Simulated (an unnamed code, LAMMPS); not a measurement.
# How settings change the result for liquid HfO2 at 3173 K (135 atoms)

One fixed geometry of liquid HfO2 at 3173 K (135 atoms) is solved on a ladder of settings. A setting counts as converged where the r.m.s. difference of forces stays under 1 % of the r.m.s. force.

Calculated with the unnamed code; Kohn-Sham DFT, PBE, PAW (set soft_2), plane waves.

**What experiment says.** A levitated bead of pure HfO2 was melted with a laser at 3173 K and the Hf-O distance was read from the X-ray pair distribution function (“The Structure of Liquid and Amorphous Hafnia”, 2017, PMC5706237): nearest Hf–O distance 2.05 Å at 3173 K; nearest Hf–Hf distance 3.67 Å at 3173 K; number of O about Hf 7 at 3173 K (by X-ray diffraction, two-Gaussian fit to T_X(r)).

**1. Set-up**

The cell holds 135 atoms: 45 Hf and 90 O. Its edges and angles: a = 12.448 Å, b = 12.448 Å, c = 12.448 Å, α = 90.0°, β = 90.0°, γ = 90.0°. 135 atoms (45 Zr, 90 O) placed at random at 4.77 g/cm³, melted at 4500 K for 20 ps at fixed volume with the Morse and Coulomb pair potential with partial charges (Pedone, Malavasi, Menziani, Cormack and Segre, J. Phys. Chem. B 110, 11780 (2006)). Snapshot at the end of a hold of 20 ps at 3173 K and fixed volume. Then Zr was replaced by Hf (the potential has no terms for the new elements, so the cell is a start for a DFT relaxation). The volume was set by a measured density of the final compound.

Limits known from the start: The starting topology of bonds comes from the classical model, and needn't be the one that DFT or experiment would give. Only the Γ point is sampled in the main run, in a cell whose shortest periodic width is 12 Å. Spin–orbit coupling is left out, which matters for the levels of the heavy elements.

**2. Making the structure**

A classical potential makes the cell.

This step: classical MD, Morse and Coulomb pair potential with partial charges (Pedone, Malavasi, Menziani, Cormack and Segre, J. Phys. Chem. B 110, 11780 (2006)) (LAMMPS 22 Jul 2025 - Update 4).

Contents of in.lmp:

```
# melt-quench of Zr45O90
units metal
atom_style charge
boundary p p p
region box block 0 12.4477 0 12.4477 0 12.4477
create_box 2 box
mass 1 91.2240   # Zr
mass 2 15.9990   # O
create_atoms 1 random 45 894383 NULL overlap 1.5 maxtry 2000
create_atoms 2 random 90 894390 NULL overlap 1.5 maxtry 2000
pair_style hybrid/overlay pedone 5.5 coul/long 8.0
pair_coeff * * coul/long
pair_coeff 1 2 pedone 0.206237 2.479675 2.436997 1   # Zr-O
pair_coeff 2 2 pedone 0.042395 1.379316 3.618701 22   # O-O
set type 1 charge 2.4
set type 2 charge -1.2
kspace_style pppm 1.0e-4
neigh_modify delay 0 every 1 check yes
thermo_style custom step time temp pe press density
thermo_modify norm yes
timestep 0.002
thermo 100
min_style cg
minimize 1e-4 1e-4 200 2000
reset_timestep 0
velocity all create 4500 894384 mom yes dist gaussian
fix lim all nve/limit 0.05
fix lan all langevin 4500 4500 0.2 894385 zero yes
thermo 500
run 1000 post no
unfix lim
unfix lan
thermo 1666
fix md all nvt temp 4500 4500 0.2
run 10000 post no
unfix md
thermo 1666
fix md all nvt temp 4500 3173 0.2
run 5000 post no
unfix md
compute msd all msd com yes
thermo 2500
fix md all nvt temp 3173 3173 0.2
run 10000 post no
print "== T3173: mean square displacement over the hold $(c_msd[4]:%.2f) A^2"
unfix md
uncompute msd
write_dump all custom T3173.dump id type xs ys zs modify sort id
```

The run is started by

```console
$ lmp -in in.lmp -log none -nocite
```

Numbers of over 12 decimals in the logs are rounded to 6 here.

What it wrote:

```text
LAMMPS (22 Jul 2025 - Update 4)
Created orthogonal box = (0 0 0) to (12.4477 12.4477 12.4477)
Created 45 atoms
Created 90 atoms
PPPM initialization ...
  G vector (1/distance) = 0.39060712
  grid = 15 15 15
  estimated relative force accuracy = 4.3740136e-05
   Step          Time           Temp          PotEng         Press         Density
         0   0              0             -2.9139793      970674.97      4.7740008
       100   0.2            0             -15.024825     -26279.94       4.7740008
       101   0.202          0             -15.026017     -27170.314      4.7740008
Minimization stats:
  Stopping criterion = energy tolerance
  Energy initial, next-to-last, final =
     -2.91397931667996  -15.0248246371415  -15.0260168024759
  Force two-norm initial, final = 416.9691 2.9049721
  Iterations, force evaluations = 101 143
[... 8 lines left out ...]
      3332   6.664          4450.713      -14.460508      20.310346      4.7740008
      4998   9.996          5282.9281     -14.376922      26439.537      4.7740008
      6664   13.328         4218.7352     -14.382831      44389.023      4.7740008
      8330   16.66          4591.8791     -14.35751       97890.283      4.7740008
[... 2 lines left out ...]
   Step          Time           Temp          PotEng         Press         Density
[... 5 lines left out ...]
   Step          Time           Temp          PotEng         Press         Density
[... 2 lines left out ...]
     20000   40             3249.6386     -14.627052      36750.757      4.7740008
     22500   45             3255.3983     -14.662083     -7053.2986      4.7740008
     25000   50             2938.8808     -14.640777      3056.0954      4.7740008
     26000   52             2672.8889     -14.642446      10216.403      4.7740008
== T3173: mean square displacement over the hold 35.64 A^2
```

**3. Plane-wave single point**

The first run fixes the reference, at a cutoff of 420 eV.

Contents of input.yaml:

```yaml
crystal:
  lattice:
    - [12.4477, 0.0, 0.0]
    - [0.0, 12.4477, 0.0]
    - [0.0, 0.0, 12.4477]
  atoms:
    - { symbol: Hf, position: [0.02585, 0.98411, 0.74411] }
    - { symbol: Hf, position: [0.83628, 0.28954, 0.06798] }
    - { symbol: Hf, position: [0.38033, 0.18387, 0.23949] }
    - { symbol: Hf, position: [0.19214, 0.50866, 0.86873] }
    - { symbol: Hf, position: [0.0515, 0.30731, 0.85316] }
    - { symbol: Hf, position: [0.38709, 0.95768, 0.09719] }
    - { symbol: Hf, position: [0.75921, 0.06618, 0.64182] }
    - { symbol: Hf, position: [0.39843, 0.95883, 0.7154] }
    - { symbol: Hf, position: [0.10478, 0.78698, 0.92286] }
    - { symbol: Hf, position: [0.34765, 0.32101, 0.49801] }
    - { symbol: Hf, position: [0.04648, 0.85297, 0.45042] }
    - { symbol: Hf, position: [0.68901, 0.77375, 0.06069] }
    - { symbol: Hf, position: [0.71008, 0.56293, 0.49502] }
    - { symbol: Hf, position: [0.74364, 0.87705, 0.33363] }
    - { symbol: Hf, position: [0.14973, 0.46846, 0.60122] }
    - { symbol: Hf, position: [0.11796, 0.06675, 0.23124] }
    - { symbol: Hf, position: [0.90227, 0.98562, 0.01484] }
    - { symbol: Hf, position: [0.89893, 0.45352, 0.28591] }
    - { symbol: Hf, position: [0.54602, 0.39011, 0.33052] }
    - { symbol: Hf, position: [0.81234, 0.17554, 0.34974] }
    - { symbol: Hf, position: [0.42634, 0.44231, 0.70902] }
    - { symbol: Hf, position: [0.51091, 0.20009, 0.85438] }
    - { symbol: Hf, position: [0.61427, 0.9288, 0.8841] }
    - { symbol: Hf, position: [0.95296, 0.57434, 0.97746] }
    - { symbol: Hf, position: [0.26291, 0.82813, 0.35808] }
    - { symbol: Hf, position: [0.74414, 0.37171, 0.82176] }
    - { symbol: Hf, position: [0.71131, 0.66541, 0.77731] }
    - { symbol: Hf, position: [0.42177, 0.68783, 0.87651] }
    - { symbol: Hf, position: [0.20605, 0.00844, 0.54511] }
    - { symbol: Hf, position: [0.6494, 0.07969, 0.13126] }
    - { symbol: Hf, position: [0.39805, 0.42998, 0.05432] }
    - { symbol: Hf, position: [0.6343, 0.27527, 0.57221] }
    [... 97 atom lines left out ...]
    - { symbol: O, position: [0.20026, 0.56539, 0.48732] }
    - { symbol: O, position: [0.39874, 0.79028, 0.25883] }
    - { symbol: O, position: [0.19899, 0.97603, 0.71463] }
    - { symbol: O, position: [0.73144, 0.0341, 0.29696] }
    - { symbol: O, position: [0.73671, 0.41591, 0.56769] }
    - { symbol: O, position: [0.97754, 0.52915, 0.59666] }
kpoints:
  mp_grid: { grid: [1, 1, 1] }
hamiltonian:
  xc: pbe
scf:
  occupations: { method: gaussian, width: 0.05 }
output:
  forces: true
  stress: true
  populations: intrinsic
  dos:
    method: { smearing: { sigma: 0.1 } }
    de: 0.1
    projected: { site_lists: { Hf: [Hf], O: [O] } }
  eigenvalues: true
  write_density: true
  write_potential: true
  volumetric_format: npy
```

The run is started by

```console
$ dft run input.yaml --threads 16 --pin off --max-ram 31232MiB --backend cpu --events-out ev --progress --plain --runs-dir out
```

What it wrote:

```text
Engine: dft, x86_64-unknown-linux-gnu
Pseudopotentials: kind: paw
Pseudopotential: Hf, paw, valence charge 26, recommended cutoff 420 eV (normal), Hf.paw
Pseudopotential: O, paw, valence charge 6, recommended cutoff 420 eV (normal), O.paw
Functional definition: PBE
  parameter kappa = 0.804
  parameter beta = 0.066725
  exchange = pbe_x(kappa = kappa, mu = beta*pi^2/3)
  correlation = pbe_c(beta = beta)
Crystal: 135 atoms, lattice volume = 1928.712 Å³
Basis set: ecut = 420 eV, 37561 PW (Γ), exchange–correlation on 180×180×180 points (8 copies of the dense FFT grid, shifted against one another)
Bands: 1026, of which v1, the nominal top of the filled ones, is band 855 counted from 1 (854 counted from 0)
Symmetry: 1 space group operations
Space group: P1 (ITA 1), of the structure as read, at distance tolerance 1.2e-4 Å
k-points: 1
Non-local potential: Hf, projectors of the file, l = 0: 3, l = 1: 2, l = 2: 2, l = 3: 3
Non-local potential: O, projectors of the file, l = 0: 2, l = 1: 2, l = 2: 1
PAW form: soft (Blöchl's): semilocal exchange-correlation on the pseudo side does not see the compensation charge
PAW one-centre angular grid: Hf, 590 points (default); XC on 64 Gauss nodes
PAW one-centre angular grid: O, 110 points (default); XC on 64 Gauss nodes
Initial density: superposition of atomic densities (neutral atoms: chi_scale 0, normalization atom), corrected by the library's trained network
Initial wavefunctions: pseudopotential atomic-orbital guess
Functional: x = pbe(κ = 0.804, μ = 0.219515), c = pbe(β = 0.066725)
SCF iter   1: F=—  HF=-758696.067583 eV  |F-HF|=—  |Δ(HF+E_count)|=         —  Δρ=5.55e-3  dr2=8.32e-1  ethr=1.77e-3  ⟨swp⟩=5.0  Hψ=3176  notcnv=0  defer=119
preconditioner: auto → Resta (q_TF=auto, 2.674 Å⁻¹)  ε∞=5.0  [insulator: Δε(μ)=1.003 eV  Ē_g=17.085 eV  σ=0.050 eV  W_gap=1.00  n_scr=618 (ndim 8)  ℏωp=34.0 eV  f_vac=0.145  D(μ)=0.00/eV (n_scr^D=0)  ε∞_Penn≈5.0]
SCF iter   2: F=—  HF=-758695.958618 eV  |F-HF|=—  |Δ(HF+E_count)|=   1.09e-1  Δρ=2.97e-3  dr2=1.89e-1  ethr=4.87e-5  ⟨swp⟩=2.0  Hψ=1833  notcnv=0  defer=166
SCF iter   3: F=—  HF=-758695.946256 eV  |F-HF|=—  |Δ(HF+E_count)|=   1.24e-2  Δρ=1.56e-3  dr2=6.68e-2  ethr=1.11e-5  ⟨swp⟩=2.0  Hψ=1713  notcnv=0  defer=166
SCF iter   4: F=—  HF=-758695.941453 eV  |F-HF|=—  |Δ(HF+E_count)|=   4.80e-3  Δρ=5.56e-4  dr2=8.40e-3  ethr=3.91e-6  ⟨swp⟩=2.0  Hψ=1713  notcnv=0  defer=166
SCF iter   5: F=—  HF=-758695.942729 eV  |F-HF|=—  |Δ(HF+E_count)|=   1.28e-3  Δρ=4.40e-4  dr2=4.02e-3  ethr=4.91e-7  ⟨swp⟩=3.0  Hψ=1713  notcnv=0  defer=166
SCF iter   6: F=—  HF=-758695.942711 eV  |F-HF|=—  |Δ(HF+E_count)|=   1.79e-5  Δρ=1.50e-4  dr2=4.88e-4  ethr=2.35e-7  ⟨swp⟩=2.0  Hψ=1665  notcnv=0  defer=166
SCF iter   7: F=—  HF=-758695.942863 eV  |F-HF|=—  |Δ(HF+E_count)|=   1.52e-4  Δρ=8.88e-5  dr2=1.71e-4  ethr=2.85e-8  ⟨swp⟩=2.0  Hψ=1701  notcnv=0  defer=166
SCF iter   8: F=—  HF=-758695.942953 eV  |F-HF|=—  |Δ(HF+E_count)|=   9.02e-5  Δρ=3.64e-5  dr2=3.22e-5  ethr=9.97e-9  ⟨swp⟩=2.0  Hψ=1712  notcnv=0  defer=166
SCF iter   9: F=—  HF=-758695.950738 eV  |F-HF|=—  |Δ(HF+E_count)|=   7.79e-3  Δρ=2.17e-5  dr2=1.01e-5  ethr=1.88e-9  ⟨swp⟩=2.0  Hψ=1881  notcnv=0  defer=166
SCF iter  10: F=—  HF=-758695.950741 eV  |F-HF|=—  |Δ(HF+E_count)|=   2.14e-6  Δρ=7.53e-6  dr2=1.42e-6  ethr=5.92e-10  ⟨swp⟩=2.0  Hψ=1715  notcnv=0  defer=166
SCF iter  11: F=—  HF=-758695.950742 eV  |F-HF|=—  |Δ(HF+E_count)|=   1.49e-6  Δρ=7.74e-6  dr2=1.22e-6  ethr=8.32e-11  ⟨swp⟩=3.0  Hψ=2301  notcnv=0  defer=166
SCF iter  12: F=—  HF=-758695.950742 eV  |F-HF|=—  |Δ(HF+E_count)|=   1.32e-7  Δρ=2.25e-6  dr2=1.11e-7  ethr=7.16e-11  ⟨swp⟩=3.0  Hψ=1649  notcnv=0  defer=166
SCF iter  13: F=-758695.950742 eV  HF=-758695.950742 eV  |F-HF|=1.30e-8  |Δ(HF+E_count)|=   4.83e-8  Δρ=1.46e-6  dr2=4.35e-8  ethr=5.85e-12  ⟨swp⟩=15.0  Hψ=8543  notcnv=0
SCF 1 converged in 13 iterations: F = -758695.950742 eV  dr2 = 4.35e-8
  greatest PAW one-centre occupation: 0.999 electrons in one spin orbital (limit 2), on the Hf atom at site 15 (counted from 0), in its partial waves of l = 0
SCF converged after 13 iterations
Free energy (F): -758695.950742 eV
Harris-Foulkes:  -758695.950742 eV  (|F-HF|=1.30e-8)
Internal energy: -758695.950742 eV  (E = F + TS)
E sigma→0 (E₀):  -758695.950742 eV
Fermi energy:    12.268781 eV
--- Per-component energies (eV) ---
  E_band       = -6722.506015
  E_kinetic    = 34436.446192
  E_local      = -327414.940132  (includes V_loc(G=0)·N_el)
  E_nonlocal   = -51645.222863
  E_hartree    = 148603.192791
  E_xc         = -20044.212039
  E_vxc        = -20320.321763  (∫ρ·V_xc dr)
  E_paw        = -325887.128619  (= ΣΔE_a)
  E_vpaw       = 61014.915793  (= ΣTr[D̂ρ^β])
  E_aug_tail   = 0.219482  (compensation charges beyond the density's cutoff)
  E_ewald      = -216744.305554
  E_smearing   = -0.000000  (= −TS)
  E_closure    = 0.000000  (closes the sum)
  Σ components = -758695.950742   (vs F -758695.950742, Δ=0.00e0)
--- Forces (eV/Å), atoms counted from 1 ---
  atom   1  Hf     4.31826275    -0.13878194    -0.53024659
  atom   2  Hf    -2.92486949     0.52639325     1.18608340
  atom   3  Hf     0.63841102     0.57964467     0.41977635
  atom   4  Hf     2.03420809     3.25447248     1.00554899
  atom   5  Hf    -1.47716339    -4.11886122    -1.60272187
  atom   6  Hf    -1.08691648     1.37785857     0.79476263
  atom   7  Hf     1.38393783     0.39182210     0.69421967
  atom   8  Hf    -3.60793504    -1.24509895     1.77705827
  atom   9  Hf     1.77803306     3.17719782     0.91833905
  atom  10  Hf     2.09578045    -3.24226441     2.89847200
  atom  11  Hf    -5.87599528    -3.38303456     2.22994122
  atom  12  Hf     1.92861019     0.20351707     3.39339616
  atom  13  Hf    -0.09426095     4.11689464    -0.67593460
  atom  14  Hf     0.38887896     0.10745374    -2.37318715
[...]
atom 134  O     -3.44073877     1.04956433     2.22579033
  atom 135  O      2.10053445    -2.26235522     0.98275571
  max |Σ_I F_I| component: 5.73e-5 eV/Å
--- Stress (GPa, compression-positive) ---
       -9.373530      -0.966040       0.117708
       -0.966040      -9.422153      -2.482117
        0.117708      -2.482117      -7.231942
  P = ⅓ Tr σ = -8.6759 GPa (-86.759 kbar)
--- Band table (eV) ---
  k-point 0: bands = ["-51.8954", "-51.8910", "-51.6988", "-51.6630", [... 1010 levels ...], "17.4141", "17.4255", "17.4792", "17.4921", "17.5046", "17.5315", "17.5674", "17.5798", "17.5960", "17.6235", "17.6596", "17.7040"]
--- intrinsic populations: 135 sites ---
  site symbol       q [e]
     0     Hf     24.4930
     1     Hf     24.5495
     2     Hf     24.5514
[...]
134      O      6.7046
  spilling = -0.000000 (of n_electrons = 1710.000000)
```

Wall time 16 s (16 threads of AMD EPYC 9R45, shared host); peak memory 4.8 GiB; 3.7 min of CPU time.

Read from the output:

```
free energy                                      : -758695.9507 eV
free energy per atom                             : -5619.9700 eV/atom
SCF cycles                                       : 13
pressure                                         : -8.676 GPa
r.m.s. force component                           : 1.722 eV/Å
longest force                                    : 8.268 eV/Å
Fermi energy                                     : 12.27 eV
gap (highest filled to lowest empty level) : 0.8331 eV
```

The r.m.s. force component of 1.7 eV/Å and the pressure of -8.7 GPa set the scale for the differences below.

**4. Cutoff 600 eV**

A higher cutoff tests whether the basis of the reference is converged. It goes from 420 to 600 eV.

input.yaml, the sections that differ from step 3:

```yaml
output:
  forces: true
  stress: true
  populations: intrinsic
  dos:
    method: { smearing: { sigma: 0.08 } }
    de: 0.1
    projected: { site_lists: { Hf: [Hf], O: [O] } }
  eigenvalues: true
basis:
  ecutwfc: "600 eV"
# crystal, kpoints, hamiltonian, scf: as in step 3
```

What it wrote:

```text
[...]
Crystal: 135 atoms, lattice volume = 1928.712 Å³
Basis set: ecut = 600 eV, 64373 PW (Γ), exchange–correlation on 200×200×200 points (8 copies of the dense FFT grid, shifted against one another)
Bands: 1026, of which v1, the nominal top of the filled ones, is band 855 counted from 1 (854 counted from 0)
Symmetry: 1 space group operations
[...]
k-points: 1
[...]
SCF iter   1: F=—  HF=-758696.747022 eV  |F-HF|=—  |Δ(HF+E_count)|=         —  Δρ=5.67e-3  dr2=8.43e-1  ethr=1.77e-3  ⟨swp⟩=5.0  Hψ=3177  notcnv=0  defer=125
[...]
SCF iter  12: F=—  HF=-758696.609958 eV  |F-HF|=—  |Δ(HF+E_count)|=   1.27e-7  Δρ=2.18e-6  dr2=1.07e-7  ethr=7.23e-11  ⟨swp⟩=3.0  Hψ=1548  notcnv=0  defer=166
SCF iter  13: F=-758696.609958 eV  HF=-758696.609958 eV  |F-HF|=1.91e-8  |Δ(HF+E_count)|=   5.22e-8  Δρ=1.55e-6  dr2=4.77e-8  ethr=5.85e-12  ⟨swp⟩=11.0  Hψ=4543  notcnv=0
SCF 1 converged in 13 iterations: F = -758696.609958 eV  dr2 = 4.77e-8
[...]
SCF converged after 13 iterations
Free energy (F): -758696.609958 eV
[...]
Internal energy: -758696.609958 eV  (E = F + TS)
E sigma→0 (E₀):  -758696.609958 eV
Fermi energy:    12.268932 eV
[...]
Σ components = -758696.609958   (vs F -758696.609958, Δ=0.00e0)
--- Forces (eV/Å), atoms counted from 1 ---
  atom   1  Hf     4.31643334    -0.13769684    -0.53089455
  atom   2  Hf    -2.92736207     0.52592665     1.18631361
  atom   3  Hf     0.63872179     0.57893770     0.41991638
  atom   4  Hf     2.03402222     3.25410103     1.00703205
[...]
atom 135  O      2.10181860    -2.26309740     0.98320383
  max |Σ_I F_I| component: 4.69e-5 eV/Å
--- Stress (GPa, compression-positive) ---
       -9.387146      -0.963393       0.123123
       -0.963393      -9.431654      -2.482864
        0.123123      -2.482864      -7.246250
  P = ⅓ Tr σ = -8.6884 GPa (-86.884 kbar)
--- Band table (eV) ---
[...]
--- intrinsic populations: 135 sites ---
  site symbol       q [e]
     0     Hf     24.4935
     1     Hf     24.5500
     2     Hf     24.5519
[...]
134      O      6.7043
  spilling = -0.000000 (of n_electrons = 1710.000000)
```

Elapsed: 20 s, on 16 threads; peak memory 7.4 GiB.

Forces differ from the reference by 3.9 meV/Å r.m.s., 0.23 % of their size, well within a tolerance of 1 %; the energy by -4.9 meV/atom.

(Part 1 of 3 ends here.)

[Logs are printed without paths, hosts, clocks, repeated set-up lines and the standing remarks that a program may print on its own settings, such as how far it seeks lower states.]

[Hosts, paths, dates, database ids (printed as entryN), source tags and the programs' standing remarks are cut or masked in the printed files.]
